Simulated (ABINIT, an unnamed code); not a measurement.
# BP (F-43m): response to strain, field and displacements, part 2 of 4

Aim: elastic and dielectric response of BP (F-43m).

ABINIT 10.8.3; DFT LDA, scalar-relativistic, plane waves, PseudoDojo norm-conserving pseudopotentials.

So far. Step 5 (Zone-centre response): The acoustic modes at Γ come out as far as 0.2 cm⁻¹ from zero, where they should vanish, a small numerical error; the Born charges miss their sum rule by 1.3e-4 e, which is good. The relaxed cell has a = 4.487 Å (conventional setting).

## Step 6: Modes with the sum rule

anaddb reads the merged derivatives, imposes the acoustic sum rule and charge neutrality, and adds the LO-TO term along chosen directions. Relaxed-ion constants follow from the clamped ones, the internal strain and the force constants.

Contents of anaddb.abi:

```
ddb_filepath "gamma_DDB"
output_file "anaddb.abo"
outdata_prefix "anaddb"
asr 1
chneut 1
enunit 2
eivec 1
nph1l 1
qph1l 0.0 0.0 0.0 1.0
dieflag 3
nph2l 3
qph2l 
    1.0 0.0 0.0 0.0
    0.0 0.0 1.0 0.0
    1.0 1.0 1.0 0.0
elaflag 3
instrflag 1
piezoflag 3
```

Contents of mrgddb.in:

```
gamma_DDB
merged
2
dfpt_gammao_DS2_DDB
gso_DDB
```

The run is started by

```
> mrgddb < mrgddb.in > mrgddb.log
> OMP_NUM_THREADS=1 anaddb anaddb.abi > anaddb.log
```

anaddb.abo, the main output file:

```text
[banners, grids, parts of the stress and lines that vanish by symmetry left out]
-outvars_anaddb: echo values of input variables ----------------------

 Flags :
[...]
Dielectric Tensor and Effective Charges
[...]
Effective charge tensors after
[...]
Phonon wavevector (reduced coordinates) :  0.00000  0.00000  0.00000
 Phonon energies in Hartree :
[...]
Phonon energies in meV     :
-  0.000000E+00  0.000000E+00  0.000000E+00  1.018044E+02  1.018044E+02
-  1.018044E+02
 Phonon frequencies in cm-1    :
-  0.000000E+00  0.000000E+00  0.000000E+00  8.211079E+02  8.211079E+02
-  8.211079E+02
 Phonon frequencies in Thz     :
-  0.000000E+00  0.000000E+00  0.000000E+00  2.461619E+01  2.461619E+01
-  2.461619E+01
 Phonon energies in Kelvin  :
-  0.000000E+00  0.000000E+00  0.000000E+00  1.181391E+03  1.181391E+03
-  1.181391E+03
[...]
-  1  0.00000000E+00  5.81934667E-07  3.62335572E-03
-     0.00000000E+00  0.00000000E+00  0.00000000E+00
-  2  0.00000000E+00  5.81934675E-07  3.62335577E-03
-     0.00000000E+00  0.00000000E+00  0.00000000E+00
[...]
-  1  5.96840829E-07  3.62335567E-03 -5.81934670E-07
-     0.00000000E+00  0.00000000E+00  0.00000000E+00
-  2  5.96840838E-07  3.62335572E-03 -5.81934679E-07
-     0.00000000E+00  0.00000000E+00  0.00000000E+00
[...]
-  1  3.62335571E-03 -5.96840833E-07  0.00000000E+00
-     0.00000000E+00  0.00000000E+00  0.00000000E+00
-  2  3.62335577E-03 -5.96840842E-07  0.00000000E+00
-     0.00000000E+00  0.00000000E+00  0.00000000E+00
[...]
-  1  0.00000000E+00  0.00000000E+00  6.13302915E-03
-     0.00000000E+00  0.00000000E+00  0.00000000E+00
-  2  0.00000000E+00  0.00000000E+00 -2.14065625E-03
-     0.00000000E+00  0.00000000E+00  0.00000000E+00
[...]
-  1  1.96072162E-06 -6.13302884E-03  0.00000000E+00
-     0.00000000E+00  0.00000000E+00  0.00000000E+00
-  2 -6.84365080E-07  2.14065614E-03  0.00000000E+00
-     0.00000000E+00  0.00000000E+00  0.00000000E+00
[...]
-  1  6.13302884E-03  1.96072162E-06  0.00000000E+00
-     0.00000000E+00  0.00000000E+00  0.00000000E+00
-  2 -2.14065614E-03 -6.84365080E-07  0.00000000E+00
-     0.00000000E+00  0.00000000E+00  0.00000000E+00
[...]
-     1          0.000000     0.000000     0.000000     0.000000
-     2          0.000000     0.000000    -0.000000     0.000000
-     3          0.000000    -0.000000     0.000000     0.000000
-     4         -0.000000     0.000000    -0.818552     0.818552
-     5         -0.000262     0.818552     0.000000     0.818552
-     6         -0.818552    -0.000262    -0.000000     0.818552
[...]
-   1     Real    0.0000E+00  0.0000E+00  0.0000E+00  0.0000E+00  0.0000E+00  0.0000E+00  0.0000E+00
[...]
-   2     Real    0.0000E+00  0.0000E+00  0.0000E+00  0.0000E+00  0.0000E+00  0.0000E+00  0.0000E+00
[...]
-   3     Real    0.0000E+00  0.0000E+00  0.0000E+00  0.0000E+00  0.0000E+00  0.0000E+00  0.0000E+00
[...]
-   4     Real    0.0000E+00  0.0000E+00  2.8273E-05  0.0000E+00  0.0000E+00  0.0000E+00  2.8273E-05
[...]
-   5     Real    2.8897E-12  2.8273E-05  0.0000E+00 -9.0388E-09  0.0000E+00  0.0000E+00  2.8273E-05
[...]
-   6     Real    2.8273E-05  2.8897E-12  0.0000E+00  9.0388E-09  0.0000E+00  0.0000E+00  2.8273E-05
[...]
Phonon at Gamma, with non-analyticity in the
[...]
Phonon energies in Hartree :
[...]
Phonon energies in meV     :
-  0.000000E+00  0.000000E+00  0.000000E+00  1.018044E+02  1.018044E+02
-  1.027280E+02
 Phonon frequencies in cm-1    :
-  0.000000E+00  0.000000E+00  0.000000E+00  8.211079E+02  8.211079E+02
-  8.285573E+02
 Phonon frequencies in Thz     :
-  0.000000E+00  0.000000E+00  0.000000E+00  2.461619E+01  2.461619E+01
-  2.483952E+01
 Phonon energies in Kelvin  :
-  0.000000E+00  0.000000E+00  0.000000E+00  1.181391E+03  1.181391E+03
-  1.192109E+03
[...]
-  1  0.00000000E+00  5.81687701E-07  3.62335572E-03
-     0.00000000E+00  0.00000000E+00  0.00000000E+00
-  2  0.00000000E+00  5.81687710E-07  3.62335577E-03
-     0.00000000E+00  0.00000000E+00  0.00000000E+00
[...]
Phonon at Gamma, with non-analyticity in the
[...]
Phonon energies in Hartree :
[...]
Phonon energies in meV     :
-  0.000000E+00  0.000000E+00  0.000000E+00  1.018044E+02  1.018044E+02
-  1.027280E+02
 Phonon frequencies in cm-1    :
-  0.000000E+00  0.000000E+00  0.000000E+00  8.211079E+02  8.211079E+02
-  8.285573E+02
 Phonon frequencies in Thz     :
-  0.000000E+00  0.000000E+00  0.000000E+00  2.461619E+01  2.461619E+01
-  2.483952E+01
 Phonon energies in Kelvin  :
-  0.000000E+00  0.000000E+00  0.000000E+00  1.181391E+03  1.181391E+03
-  1.192109E+03
[...]
Phonon at Gamma, with non-analyticity in the
[...]
Phonon energies in Hartree :
[...]
Phonon energies in meV     :
-  0.000000E+00  0.000000E+00  0.000000E+00  1.018044E+02  1.018044E+02
-  1.027280E+02
 Phonon frequencies in cm-1    :
-  0.000000E+00  0.000000E+00  0.000000E+00  8.211079E+02  8.211079E+02
-  8.285573E+02
 Phonon frequencies in Thz     :
-  0.000000E+00  0.000000E+00  0.000000E+00  2.461619E+01  2.461619E+01
-  2.483952E+01
 Phonon energies in Kelvin  :
-  0.000000E+00  0.000000E+00  0.000000E+00  1.181391E+03  1.181391E+03
-  1.192109E+03
[...]
-  1  5.92933809E-07  3.62335408E-03  3.43804397E-06
-     0.00000000E+00  0.00000000E+00  0.00000000E+00
-  2  5.92933493E-07  3.62335414E-03  3.43804370E-06
-     0.00000000E+00  0.00000000E+00  0.00000000E+00
[...]
-  1  3.62335571E-03 -5.92940551E-07  0.00000000E+00
-     0.00000000E+00  0.00000000E+00  0.00000000E+00
-  2  3.62335577E-03 -5.92940885E-07  0.00000000E+00
-     0.00000000E+00  0.00000000E+00  0.00000000E+00
[...]
-  1  1.15218053E-03  3.64426320E-03 -4.79644372E-03
-     0.00000000E+00  0.00000000E+00  0.00000000E+00
-  2 -4.02154039E-04 -1.27198397E-03  1.67413801E-03
-     0.00000000E+00  0.00000000E+00  0.00000000E+00
[...]
-  1  4.87324441E-03 -3.43443981E-03 -1.43880460E-03
-     0.00000000E+00  0.00000000E+00  0.00000000E+00
-  2 -1.70094432E-03  1.19874777E-03  5.02196546E-04
-     0.00000000E+00  0.00000000E+00  0.00000000E+00
[...]
Direction                     Dielectric constant
[...]
Elastic Tensor (clamped ion) (unit:10^2GP):
[...]
Elastic Tensor (relaxed ion) (unit:10^2GP):
[...]
Calculation of the tensor related to piezoelectric effetc
[...]
Proper piezoelectric constants (clamped ion) (unit:c/m^2)
[...]
Proper piezoelectric constants (relaxed ion) (unit:c/m^2)
[...]
0.00000000     -0.11071293     -0.00000000
      0.00000000     -0.00000000     -0.11071293
-
```

Read from the output:

| Property | Result |
| --- | --- |
| mean static dielectric constant | 9.302 |
| highest mode moved by the LO-TO term | 828.6 cm⁻¹ |

No LO-TO term; unit eigenvectors of the mass-weighted matrix, from anaddb's displacements. The modes at Γ (shares of kinetic energy by element, %):

```
mode  frequency (cm⁻¹)  symmetry  B %  P %
   1               0.0  acoustic   26   74
   2               0.0  acoustic   26   74
   3               0.0  acoustic   26   74
   4             821.1        T2   74   26
   5             821.1        T2   74   26
   6             821.1        T2   74   26
```

Displacements in mode 4 (821.1 cm⁻¹), the largest set to 1:
```
B1   0.00  0.00  1.00
P2   0.00  0.00 -0.35
```

Trace of the oscillator strength, degenerate modes summed. Infrared lines, with heights relative to the strongest:

```
position (cm⁻¹)  lines merged  IR intensity, relative
            821             3                     100
```

Static dielectric tensor (ions relaxed, fixed cell):

```
9.30 0.00 0.00
0.00 9.30 0.00
0.00 0.00 9.30
```

C, clamped ions (GPa):

```
358.6  83.2  83.2   0.0   0.0   0.0
 83.2 358.6  83.2   0.0   0.0   0.0
 83.2  83.2 358.6   0.0   0.0   0.0
  0.0   0.0   0.0 219.6   0.0   0.0
  0.0   0.0   0.0   0.0 219.6   0.0
  0.0   0.0   0.0   0.0   0.0 219.6
```

C, relaxed ions (GPa):

```
358.6  83.2  83.2   0.0   0.0   0.0
 83.2 358.6  83.2   0.0   0.0   0.0
 83.2  83.2 358.6   0.0   0.0   0.0
  0.0   0.0   0.0 195.9   0.0   0.0
  0.0   0.0   0.0   0.0 195.9   0.0
  0.0   0.0   0.0   0.0   0.0 195.9
```

Piezoelectric e, clamped ions (C/m²). Tensor:

```
field along  xx  yy  zz      yz      xz      xy
          x   0   0   0  0.0761       0       0
          y   0   0   0       0  0.0761       0
          z   0   0   0       0       0  0.0761
```

Piezoelectric e, relaxed ions (C/m²). Tensor:

```
field along  xx  yy  zz       yz       xz       xy
          x   0   0   0  -0.1107        0        0
          y   0   0   0        0  -0.1107        0
          z   0   0   0        0        0  -0.1107
```

The rule moves no optical mode by more than 0.1 cm⁻¹.

## Step 7: Sum rules set otherwise (asr 0)

Without the rule the raw error of the acoustic modes shows.

anaddb.abi, as its differences from that of step 6:

```diff
@@ -3,4 +3,4 @@
 outdata_prefix "anaddb"
-asr 1
-chneut 1
+asr 0
+chneut 0
 enunit 2
```

mrgddb.in is that of step 6.

anaddb.abo, the main output file:

```text
[banners, grids, parts of the stress and lines that vanish by symmetry left out]
-outvars_anaddb: echo values of input variables ----------------------

 Flags :
[...]
Dielectric Tensor and Effective Charges
[...]
Effective charge tensors after
[...]
Phonon wavevector (reduced coordinates) :  0.00000  0.00000  0.00000
 Phonon energies in Hartree :
[...]
Phonon energies in meV     :
-  3.015634E-02  3.015637E-02  3.015643E-02  1.018044E+02  1.018044E+02
-  1.018044E+02
 Phonon frequencies in cm-1    :
-  2.432273E-01  2.432275E-01  2.432280E-01  8.211079E+02  8.211079E+02
-  8.211079E+02
 Phonon frequencies in Thz     :
-  7.291772E-03  7.291777E-03  7.291793E-03  2.461620E+01  2.461620E+01
-  2.461620E+01
 Phonon energies in Kelvin  :
-  3.499498E-01  3.499501E-01  3.499509E-01  1.181391E+03  1.181391E+03
-  1.181391E+03
[...]
-  1  6.95033842E-07 -7.22127550E-07  3.62335539E-03
-     0.00000000E+00  0.00000000E+00  0.00000000E+00
-  2  6.95033913E-07 -7.22127623E-07  3.62335576E-03
-     0.00000000E+00  0.00000000E+00  0.00000000E+00
[...]
-  1  0.00000000E+00 -3.62335546E-03 -7.22146071E-07
-     0.00000000E+00  0.00000000E+00  0.00000000E+00
-  2  0.00000000E+00 -3.62335583E-03 -7.22146145E-07
-     0.00000000E+00  0.00000000E+00  0.00000000E+00
[...]
-  1  3.62335546E-03  0.00000000E+00 -6.95014598E-07
-     0.00000000E+00  0.00000000E+00  0.00000000E+00
-  2  3.62335583E-03  0.00000000E+00 -6.95014669E-07
-     0.00000000E+00  0.00000000E+00  0.00000000E+00
[...]
-  1  0.00000000E+00  0.00000000E+00  6.13302929E-03
-     0.00000000E+00  0.00000000E+00  0.00000000E+00
-  2  0.00000000E+00  0.00000000E+00 -2.14065611E-03
-     0.00000000E+00  0.00000000E+00  0.00000000E+00
[...]
-  1  0.00000000E+00  6.13302929E-03  0.00000000E+00
-     0.00000000E+00  0.00000000E+00  0.00000000E+00
-  2  0.00000000E+00 -2.14065611E-03  0.00000000E+00
-     0.00000000E+00  0.00000000E+00  0.00000000E+00
[...]
-  1  6.13302929E-03  0.00000000E+00  0.00000000E+00
-     0.00000000E+00  0.00000000E+00  0.00000000E+00
-  2 -2.14065611E-03  0.00000000E+00  0.00000000E+00
-     0.00000000E+00  0.00000000E+00  0.00000000E+00
[...]
-     1          0.000000    -0.000000     0.000093     0.000093
-     2          0.000000    -0.000093    -0.000000     0.000093
-     3          0.000093     0.000000    -0.000000     0.000093
-     4          0.000000     0.000000    -0.818512     0.818512
-     5         -0.000011    -0.818512    -0.000000     0.818512
-     6         -0.818512     0.000011    -0.000000     0.818512
[...]
-   1     Real    0.0000E+00  0.0000E+00  2.2567E-13  0.0000E+00  0.0000E+00  0.0000E+00  2.2567E-13
[...]
-   2     Real    0.0000E+00  2.2567E-13  0.0000E+00  0.0000E+00  0.0000E+00  0.0000E+00  2.2567E-13
[...]
-   3     Real    2.2567E-13  0.0000E+00  0.0000E+00  0.0000E+00  0.0000E+00  0.0000E+00  2.2567E-13
[...]
-   4     Real    0.0000E+00  0.0000E+00  2.8270E-05  0.0000E+00  0.0000E+00  0.0000E+00  2.8270E-05
[...]
-   5     Real    0.0000E+00  2.8270E-05  0.0000E+00  3.9125E-10  0.0000E+00  0.0000E+00  2.8270E-05
[...]
-   6     Real    2.8270E-05  0.0000E+00  0.0000E+00 -3.9125E-10  0.0000E+00  0.0000E+00  2.8270E-05
[...]
Phonon at Gamma, with non-analyticity in the
[...]
Phonon energies in Hartree :
[...]
Phonon energies in meV     :
-  3.015634E-02  3.015637E-02  3.018098E-02  1.018044E+02  1.018044E+02
-  1.027279E+02
 Phonon frequencies in cm-1    :
-  2.432273E-01  2.432275E-01  2.434260E-01  8.211079E+02  8.211079E+02
-  8.285566E+02
 Phonon frequencies in Thz     :
-  7.291772E-03  7.291777E-03  7.297728E-03  2.461620E+01  2.461620E+01
-  2.483950E+01
 Phonon energies in Kelvin  :
-  3.499498E-01  3.499501E-01  3.502357E-01  1.181391E+03  1.181391E+03
-  1.192108E+03
[...]
-  1  0.00000000E+00 -7.21759514E-07  3.62335546E-03
-     0.00000000E+00  0.00000000E+00  0.00000000E+00
-  2  0.00000000E+00 -7.21759587E-07  3.62335583E-03
-     0.00000000E+00  0.00000000E+00  0.00000000E+00
[...]
Phonon at Gamma, with non-analyticity in the
[...]
Phonon energies in Hartree :
[...]
Phonon energies in meV     :
-  3.015637E-02  3.015643E-02  3.018089E-02  1.018044E+02  1.018044E+02
-  1.027279E+02
 Phonon frequencies in cm-1    :
-  2.432275E-01  2.432280E-01  2.434253E-01  8.211079E+02  8.211079E+02
-  8.285566E+02
 Phonon frequencies in Thz     :
-  7.291777E-03  7.291793E-03  7.297706E-03  2.461620E+01  2.461620E+01
-  2.483950E+01
 Phonon energies in Kelvin  :
-  3.499501E-01  3.499509E-01  3.502347E-01  1.181391E+03  1.181391E+03
-  1.192108E+03
[...]
Phonon at Gamma, with non-analyticity in the
[...]
Phonon energies in Hartree :
[...]
Phonon energies in meV     :
-  3.015635E-02  3.015641E-02  3.018092E-02  1.018044E+02  1.018044E+02
-  1.027279E+02
 Phonon frequencies in cm-1    :
-  2.432274E-01  2.432278E-01  2.434256E-01  8.211079E+02  8.211079E+02
-  8.285566E+02
 Phonon frequencies in Thz     :
-  7.291774E-03  7.291787E-03  7.297715E-03  2.461620E+01  2.461620E+01
-  2.483950E+01
 Phonon energies in Kelvin  :
-  3.499500E-01  3.499506E-01  3.502351E-01  1.181391E+03  1.181391E+03
-  1.192108E+03
[...]
-  1  2.93369471E-03 -1.78128355E-03 -1.16153759E-03
-     0.00000000E+00  0.00000000E+00  0.00000000E+00
-  2  2.93369502E-03 -1.78128372E-03 -1.16153769E-03
-     0.00000000E+00  0.00000000E+00  0.00000000E+00
[...]
-  1  2.09641699E-03  2.09067038E-03  2.08875789E-03
-     0.00000000E+00  0.00000000E+00  0.00000000E+00
-  2  2.09640957E-03  2.09066296E-03  2.08875046E-03
-     0.00000000E+00  0.00000000E+00  0.00000000E+00
[...]
-  1  1.15126669E-03  3.64490724E-03 -4.79617394E-03
-     0.00000000E+00  0.00000000E+00  0.00000000E+00
-  2 -4.01835043E-04 -1.27220866E-03  1.67404370E-03
-     0.00000000E+00  0.00000000E+00  0.00000000E+00
[...]
-  1  4.87346049E-03 -3.43375645E-03 -1.43970404E-03
-     0.00000000E+00  0.00000000E+00  0.00000000E+00
-  2 -1.70101959E-03  1.19850915E-03  5.02510442E-04
-     0.00000000E+00  0.00000000E+00  0.00000000E+00
[...]
Direction                     Dielectric constant
[...]
Elastic Tensor (clamped ion) (unit:10^2GP):
[...]
Elastic Tensor (relaxed ion) (unit:10^2GP):
[...]
Calculation of the tensor related to piezoelectric effetc
[...]
Proper piezoelectric constants (clamped ion) (unit:c/m^2)
[...]
Proper piezoelectric constants (relaxed ion) (unit:c/m^2)
[...]
0.00000000     -0.11071293     -0.00000000
      0.00000000     -0.00000000     -0.11071293
-
```

Zone-centre frequencies as printed; negative means imaginary. Modes:

```
mode  frequency (cm⁻¹)
   1              0.24
   2              0.24
   3              0.24
   4             821.1
   5             821.1
   6             821.1
```

(Continued in part 3 of 4.)

[Host names and launcher messages were left out of these logs when they were recorded.]

[Logs are printed without paths, hosts, clocks, repeated set-up lines and the standing remarks that a program may print on its own settings, such as how far it seeks lower states.]

[Hosts, paths, dates, database ids (printed as entryN), source tags and the programs' standing remarks are cut or masked in the printed files.]
